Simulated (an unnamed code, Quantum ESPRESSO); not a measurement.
## BN (R3m): modes at Γ and the response to a field

Aim: the zone-centre modes of BN (R3m).

Program: Quantum ESPRESSO 7.5. Level of theory: DFT LDA, scalar-relativistic, plane waves, JTH PAW pseudopotentials. Results are calculated unless marked as measured.

The experiments to compare with:

“Distinguishing different stackings in layered materials via luminescence spectroscopy” (2023, arxiv:2305.17554) reports for BN, rhombohedral, ABC stacking, by Raman spectroscopy (reference rBN powder): Raman mode (A1 mode, weak, inactive in hBN) 790 cm⁻¹ [weak line, needs long integration times]; Raman mode (dominant high-frequency Raman peak) 1366 cm⁻¹.

## (1) The starting structure

The structure is trigonal, space group R3m (No. 160). Conventional cell: a = 2.502 Å, b = 2.502 Å, c = 10.119 Å, α = 90.00°, β = 90.00°, γ = 120.00°. Nearest to B lie 3 N at 1.44 Å. Nearest to N lie 3 B at 1.44 Å. Farther neighbours and most contacts between anions are not listed.

## (2) A first look

Before anything dear is run, a loose run with smearing shows whether this is a metal and how far the cell is from rest.

Contents of probe.in:

```
&control
   calculation = 'scf'
   prefix = 'x'
   outdir = './tmp'
   pseudo_dir = './pseudo'
   tprnfor = .true.
   tstress = .true.
   verbosity = 'high'
/
&system
   ibrav = 0
   nat = 2
   ntyp = 2
   ecutwfc = 50.0
   ecutrho = 250.0
   occupations = 'smearing'
   smearing = 'gaussian'
   degauss = 0.01
/
&electrons
   conv_thr = 1.0d-07
   mixing_beta = 0.7
   electron_maxstep = 100
/
ATOMIC_SPECIES
 B      10.8100  B.upf
 N      14.0070  N.upf
CELL_PARAMETERS angstrom
     1.251121780    0.722335500    3.372934400
    -1.251121780    0.722335500    3.372934400
     0.000000000   -1.444671000    3.372934400
ATOMIC_POSITIONS crystal
 B      0.000328800   0.000328800   0.000328800
 N      0.667238200   0.667238200   0.667238200
K_POINTS automatic
 9 9 9 0 0 0
```

Started as:

```console
$ OMP_NUM_THREADS=1 mpirun -n 4 pw.x -nk 4 -in probe.in > probe.out
```

What it wrote:

```text
[banners, grids, parts of the stress and lines that vanish by symmetry left out]
Program PWSCF v.7.5
     file B.upf: wavefunction(s)  2S 0S 2P 0P renormalized
     file N.upf: wavefunction(s)  0S 0P renormalized
[...]
kinetic-energy cutoff     =      50.0000  Ry
     charge density cutoff     =     250.0000  Ry
     scf convergence threshold =      1.0E-07
[...]
Exchange-correlation= SLA PW NOGX NOGC
                           (   1   4   0   0   0   0   0)
[...]
6 Sym. Ops. (no inversion) found
[...]
(     0          1          0      )
                  (     0          0          1      )
[...]
( -0.0000000  1.0000000 -0.0000000 )
                  (  0.0000000  0.0000000  1.0000000 )
[...]
(     0          0          1      )
                  (     1          0          0      )
[...]
(  0.0000000  0.0000000  1.0000000 )
[...]
(     0          1          0      )
                  (     1          0          0      )
[...]
( -0.8660254 -0.5000000 -0.0000000 )
                  ( -0.0000000 -0.0000000  1.0000000 )
[...]
number of k points=    85  Gaussian smearing, width (Ry)=  0.0100
[...]
End of self-consistent calculation
[...]
the Fermi energy is     7.1410 ev
!    total energy              =     -38.61129792 Ry
[...]
convergence has been achieved in   6 iterations
[...]
atom    1 type  1   force =    -0.00000000   -0.00000000    0.00009223
     atom    2 type  2   force =     0.00000000    0.00000000   -0.00009223
[...]
Total force =     0.000130     Total SCF correction =     0.000010
[...]
total   stress  (Ry/bohr**3)                   (kbar)     P=      -47.59
[...]
XML data file, charge density, pseudopotentials, collected wavefunctions

   JOB DONE.
```

It took 2.4 s on 4 MPI ranks of Arm Neoverse V2, shared host; 9.2 s of CPU time.

This step gave:

```
volume per atom   : 9.145 Å³
pressure          : -4.759 GPa
gap on the k-mesh : 4.198 eV
```

A gap of 4.2 eV opens on this mesh, so the crystal is taken as an insulator; the start stands at -4.8 GPa.

## (3) Relaxing the cell and atoms

Frequencies change by per cents with a per cent of volume, so the structure is first brought to rest at this level of theory.

Contents of relax.in:

```
&control
   calculation = 'vc-relax'
   prefix = 'x'
   outdir = './tmp'
   pseudo_dir = './pseudo'
   tprnfor = .true.
   tstress = .true.
   forc_conv_thr = 2.0d-05
   etot_conv_thr = 1.0d-07
   nstep = 40
/
&system
   ibrav = 0
   nat = 2
   ntyp = 2
   ecutwfc = 50.0
   ecutrho = 250.0
   occupations = 'fixed'
   nbnd = 6
/
&electrons
   conv_thr = 1.0d-11
   mixing_beta = 0.7
   electron_maxstep = 100
/
&ions
/
&cell
   press_conv_thr = 0.1
/
ATOMIC_SPECIES
 B      10.8100  B.upf
 N      14.0070  N.upf
CELL_PARAMETERS angstrom
     1.251121780    0.722335500    3.372934400
    -1.251121780    0.722335500    3.372934400
     0.000000000   -1.444671000    3.372934400
ATOMIC_POSITIONS crystal
 B      0.000328800   0.000328800   0.000328800
 N      0.667238200   0.667238200   0.667238200
K_POINTS automatic
 9 9 9 0 0 0
```

Started as:

```console
$ OMP_NUM_THREADS=1 mpirun -n 4 pw.x -nk 4 -in relax.in > relax.out
```

What it wrote:

```text
[banners, grids, parts of the stress and lines that vanish by symmetry left out]
[banner, memory and clock lines left out]
Program PWSCF v.7.5

[...]
kinetic-energy cutoff     =      50.0000  Ry
     charge density cutoff     =     250.0000  Ry
     scf convergence threshold =      1.0E-11
[...]
energy convergence thresh.=      1.0E-07
     force convergence thresh. =      2.0E-05
     press convergence thresh. =      1.0E-01
     Exchange-correlation= SLA PW NOGX NOGC
                           (   1   4   0   0   0   0   0)
[...]
6 Sym. Ops. (no inversion) found
[...]
number of k points=    85
[...]
End of self-consistent calculation
[...]
highest occupied, lowest unoccupied level (ev):     4.2684    8.4670
!    total energy              =     -38.61129795 Ry
[...]
convergence has been achieved in  11 iterations
[...]
atom    1 type  1   force =     0.00000000   -0.00000000    0.00009655
     atom    2 type  2   force =    -0.00000000    0.00000000   -0.00009655
     Total force =     0.000137     Total SCF correction =     0.000000
[...]
total   stress  (Ry/bohr**3)                   (kbar)     P=      -47.29
[...]
number of bfgs steps    =   0
[...]
CELL_PARAMETERS (angstrom)
[...]
ATOMIC_POSITIONS (crystal)
B                0.0003338494        0.0003338494        0.0003338494
N                0.6672331506        0.6672331506        0.6672331506
[...]
New effective cutoffs (rho, wfc):  254.82   51.09
[...]
End of self-consistent calculation
[...]
highest occupied, lowest unoccupied level (ev):     4.4861    8.7435
!    total energy              =     -38.61140321 Ry
[...]
convergence has been achieved in   9 iterations
[...]
atom    1 type  1   force =     0.00000000    0.00000000    0.00008159
     atom    2 type  2   force =    -0.00000000   -0.00000000   -0.00008159
     Total force =     0.000115     Total SCF correction =     0.000000
[...]
total   stress  (Ry/bohr**3)                   (kbar)     P=       34.59
[...]
number of bfgs steps    =   1
[...]
CELL_PARAMETERS (angstrom)
[...]
ATOMIC_POSITIONS (crystal)
B                0.0003362418        0.0003362418        0.0003362418
N                0.6672307582        0.6672307582        0.6672307582
[...]
New effective cutoffs (rho, wfc):  252.38   50.58
[...]
End of self-consistent calculation
[...]
highest occupied, lowest unoccupied level (ev):     4.4065    8.6333
!    total energy              =     -38.61165442 Ry
[...]
convergence has been achieved in   9 iterations
[...]
atom    1 type  1   force =    -0.00000000   -0.00000000    0.00000899
     atom    2 type  2   force =     0.00000000    0.00000000   -0.00000899
     Total force =     0.000013     Total SCF correction =     0.000000
[...]
total   stress  (Ry/bohr**3)                   (kbar)     P=       -4.00
[...]
number of bfgs steps    =   2
[...]
CELL_PARAMETERS (angstrom)
[...]
ATOMIC_POSITIONS (crystal)
[...]
New effective cutoffs (rho, wfc):  252.42   50.58
[...]
End of self-consistent calculation
[...]
highest occupied, lowest unoccupied level (ev):     4.4264    8.6491
!    total energy              =     -38.61167516 Ry
[...]
number of bfgs steps    =   8
[...]
highest occupied, lowest unoccupied level (ev):     4.8688    9.0255
!    total energy              =     -38.61187994 Ry
[...]
convergence has been achieved in   7 iterations
[...]
Total force =     0.000148     Total SCF correction =     0.000000
[...]
total   stress  (Ry/bohr**3)                   (kbar)     P=        0.08
[...]
number of bfgs steps    =   9
[...]
highest occupied, lowest unoccupied level (ev):     4.8565    9.0152
!    total energy              =     -38.61188012 Ry
[...]
convergence has been achieved in   6 iterations
[...]
atom    1 type  1   force =    -0.00000000   -0.00000000   -0.00005379
     atom    2 type  2   force =     0.00000000    0.00000000    0.00005379
     Total force =     0.000076     Total SCF correction =     0.000000
[...]
total   stress  (Ry/bohr**3)                   (kbar)     P=       -0.02
[...]
number of bfgs steps    =  10
[...]
small trust_radius: resetting bfgs history
[...]
New effective cutoffs (rho, wfc):  273.41   54.80
[...]
highest occupied, lowest unoccupied level (ev):     4.8565    9.0154
!    total energy              =     -38.61188012 Ry
[...]
convergence has been achieved in   5 iterations
[...]
atom    1 type  1   force =    -0.00000000   -0.00000000   -0.00002527
     atom    2 type  2   force =     0.00000000    0.00000000    0.00002527
     Total force =     0.000036     Total SCF correction =     0.000000
[...]
total   stress  (Ry/bohr**3)                   (kbar)     P=        0.01
[...]
number of bfgs steps    =  11
[...]
Message from routine bfgs :: compute_trust_radius:
[...]
small trust_radius: resetting bfgs history
[...]
CELL_PARAMETERS (angstrom)
[...]
ATOMIC_POSITIONS (crystal)
[...]
New effective cutoffs (rho, wfc):  273.41   54.80
[...]
End of self-consistent calculation
[...]
highest occupied, lowest unoccupied level (ev):     4.8565    9.0153
!    total energy              =     -38.61188012 Ry
[...]
convergence has been achieved in   4 iterations
[...]
atom    1 type  1   force =    -0.00000000   -0.00000000   -0.00001195
     atom    2 type  2   force =     0.00000000    0.00000000    0.00001195
     Total force =     0.000017     Total SCF correction =     0.000000
[...]
total   stress  (Ry/bohr**3)                   (kbar)     P=       -0.02
[...]
bfgs converged in  13 scf cycles and  12 bfgs steps
[...]
End of BFGS Geometry Optimization
     Final enthalpy           =     -38.6118801222 Ry
     File ./tmp/x.bfgs deleted, as requested
[...]
CELL_PARAMETERS (angstrom)
[...]
ATOMIC_POSITIONS (crystal)
B                0.0002560226        0.0002560226        0.0002560226
N                0.6673109774        0.6673109774        0.6673109774
[...]
Final scf calculation at the relaxed structure.
[...]
kinetic-energy cutoff     =      50.0000  Ry
     charge density cutoff     =     250.0000  Ry
     scf convergence threshold =      1.0E-13
[...]
press convergence thresh. =      1.0E-01
     Exchange-correlation= SLA PW NOGX NOGC
                           (   1   4   0   0   0   0   0)
[...]
6 Sym. Ops. (no inversion) found
[...]
number of k points=    85
[...]
End of self-consistent calculation
[...]
highest occupied, lowest unoccupied level (ev):     4.8564    9.0154
!    total energy              =     -38.61178528 Ry
[...]
convergence has been achieved in  13 iterations
[...]
atom    1 type  1   force =    -0.00000000   -0.00000000   -0.00001117
     atom    2 type  2   force =     0.00000000    0.00000000    0.00001117
     Total force =     0.000016     Total SCF correction =     0.000000
[...]
total   stress  (Ry/bohr**3)                   (kbar)     P=       -1.94
[...]
XML data file, charge density, pseudopotentials, collected wavefunctions
```

Wall time 22 s (4 MPI ranks).

Step by step:

| step | energy less that of the first step (eV) | largest force (eV/Å) | pressure (GPa) | volume (Å³) |
| --- | --- | --- | --- | --- |
| 1 | 0.0000 | 0.0025 | -4.73 | 18.29 |
| 2 | -0.0014 | 0.0021 | 3.46 | 17.85 |
| 3 | -0.0048 | 0.0002 | -0.40 | 18.01 |
| 4 | -0.0051 | 0.0008 | -0.46 | 17.98 |
| 5 | -0.0054 | 0.0016 | -0.48 | 17.94 |
| 6 | -0.0058 | 0.0022 | -0.46 | 17.87 |
| 7 | -0.0064 | 0.0026 | -0.40 | 17.78 |
| 8 | -0.0071 | 0.0029 | -0.31 | 17.63 |
| 9 | -0.0078 | 0.0032 | -0.15 | 17.41 |
| 10 | -0.0079 | 0.0027 | 0.01 | 17.22 |
| 11 | -0.0079 | 0.0014 | 0.00 | 17.24 |
| 12 | -0.0079 | 0.0006 | 0.00 | 17.24 |
| 13 | -0.0079 | 0.0003 | 0.00 | 17.24 |
| 14 | -0.0066 | 0.0003 | -0.19 | 17.24 |

| conventional cell, symmetrised | before | after | change |
| --- | --- | --- | --- |
| a (Å) | 2.502 | 2.488 | -0.6 % |
| b (Å) | 2.502 | 2.488 | -0.6 % |
| c (Å) | 10.119 | 9.652 | -4.6 % |
| volume (Å³/atom) | 9.14 | 8.62 | -5.7 % |

Final coordinates:

```
B N
1.0
     1.24385    0.71814    3.21731
    -1.24385    0.71814    3.21731
     0.00000   -1.43627    3.21731
B N
1 1
Direct
  0.00026 0.00026 0.00026
  0.66731 0.66731 0.66731
```

The last row of the table of steps is pw.x's closing run on a basis chosen anew for the final cell, so its energy can jump.

Read from the output:

| Quantity | Value |
| --- | --- |
| volume per atom | 8.622 Å³ |
| pressure | -0.1937 GPa |
| gap on the k-mesh | 4.159 eV |

The volume changes by -5.7 % from the cell with which this run began.

## (4) Ground state

The response is built on this ground state, so it is converged far tighter than an energy would need. With a gap, occupations are fixed, which also allows the response to an electric field.

Contents of scf.in:

```
&control
   calculation = 'scf'
   prefix = 'x'
   outdir = './tmp'
   pseudo_dir = './pseudo'
   tprnfor = .true.
   tstress = .true.
/
&system
   ibrav = 0
   nat = 2
   ntyp = 2
   ecutwfc = 50.0
   ecutrho = 250.0
   occupations = 'fixed'
   nbnd = 6
/
&electrons
   conv_thr = 1.0d-12
   mixing_beta = 0.7
   electron_maxstep = 100
/
ATOMIC_SPECIES
 B      10.8100  B.upf
 N      14.0070  N.upf
CELL_PARAMETERS angstrom
     1.243849516    0.718136853    3.217310713
    -1.243849516    0.718136853    3.217310713
     0.000000000   -1.436273706    3.217310713
ATOMIC_POSITIONS crystal
 B      0.000256023   0.000256023   0.000256023
 N      0.667310977   0.667310977   0.667310977
K_POINTS automatic
 9 9 9 0 0 0
```

Started as:

```console
$ OMP_NUM_THREADS=1 mpirun -n 4 pw.x -nk 4 -in scf.in > scf.out
```

What it wrote:

```text
[banners, grids, parts of the stress and lines that vanish by symmetry left out]
[banner, memory and clock lines left out]
Program PWSCF v.7.5

[...]
kinetic-energy cutoff     =      50.0000  Ry
     charge density cutoff     =     250.0000  Ry
     scf convergence threshold =      1.0E-12
[...]
Exchange-correlation= SLA PW NOGX NOGC
                           (   1   4   0   0   0   0   0)
[...]
6 Sym. Ops. (no inversion) found
[...]
number of k points=    85
[...]
End of self-consistent calculation
[...]
highest occupied, lowest unoccupied level (ev):     4.8564    9.0154
!    total energy              =     -38.61178528 Ry
[...]
convergence has been achieved in  11 iterations
[...]
atom    1 type  1   force =    -0.00000000   -0.00000000   -0.00001118
     atom    2 type  2   force =     0.00000000    0.00000000    0.00001118
     Total force =     0.000016     Total SCF correction =     0.000000
[...]
total   stress  (Ry/bohr**3)                   (kbar)     P=       -1.94
[...]
XML data file, charge density, pseudopotentials, collected wavefunctions
```

Run time: 3.2 s. Hardware: 4 MPI ranks.

The cell stands at -0.19 GPa, close enough for phonons.

(Part 1 of 3 ends here.)

[Host names and launcher messages were left out of these logs when they were recorded.]

[Logs are printed without paths, hosts, clocks, repeated set-up lines and the standing remarks that a program may print on its own settings, such as how far it seeks lower states.]

[Hosts, paths, dates, database ids (printed as entryN), source tags and the programs' standing remarks are cut or masked in the printed files.]
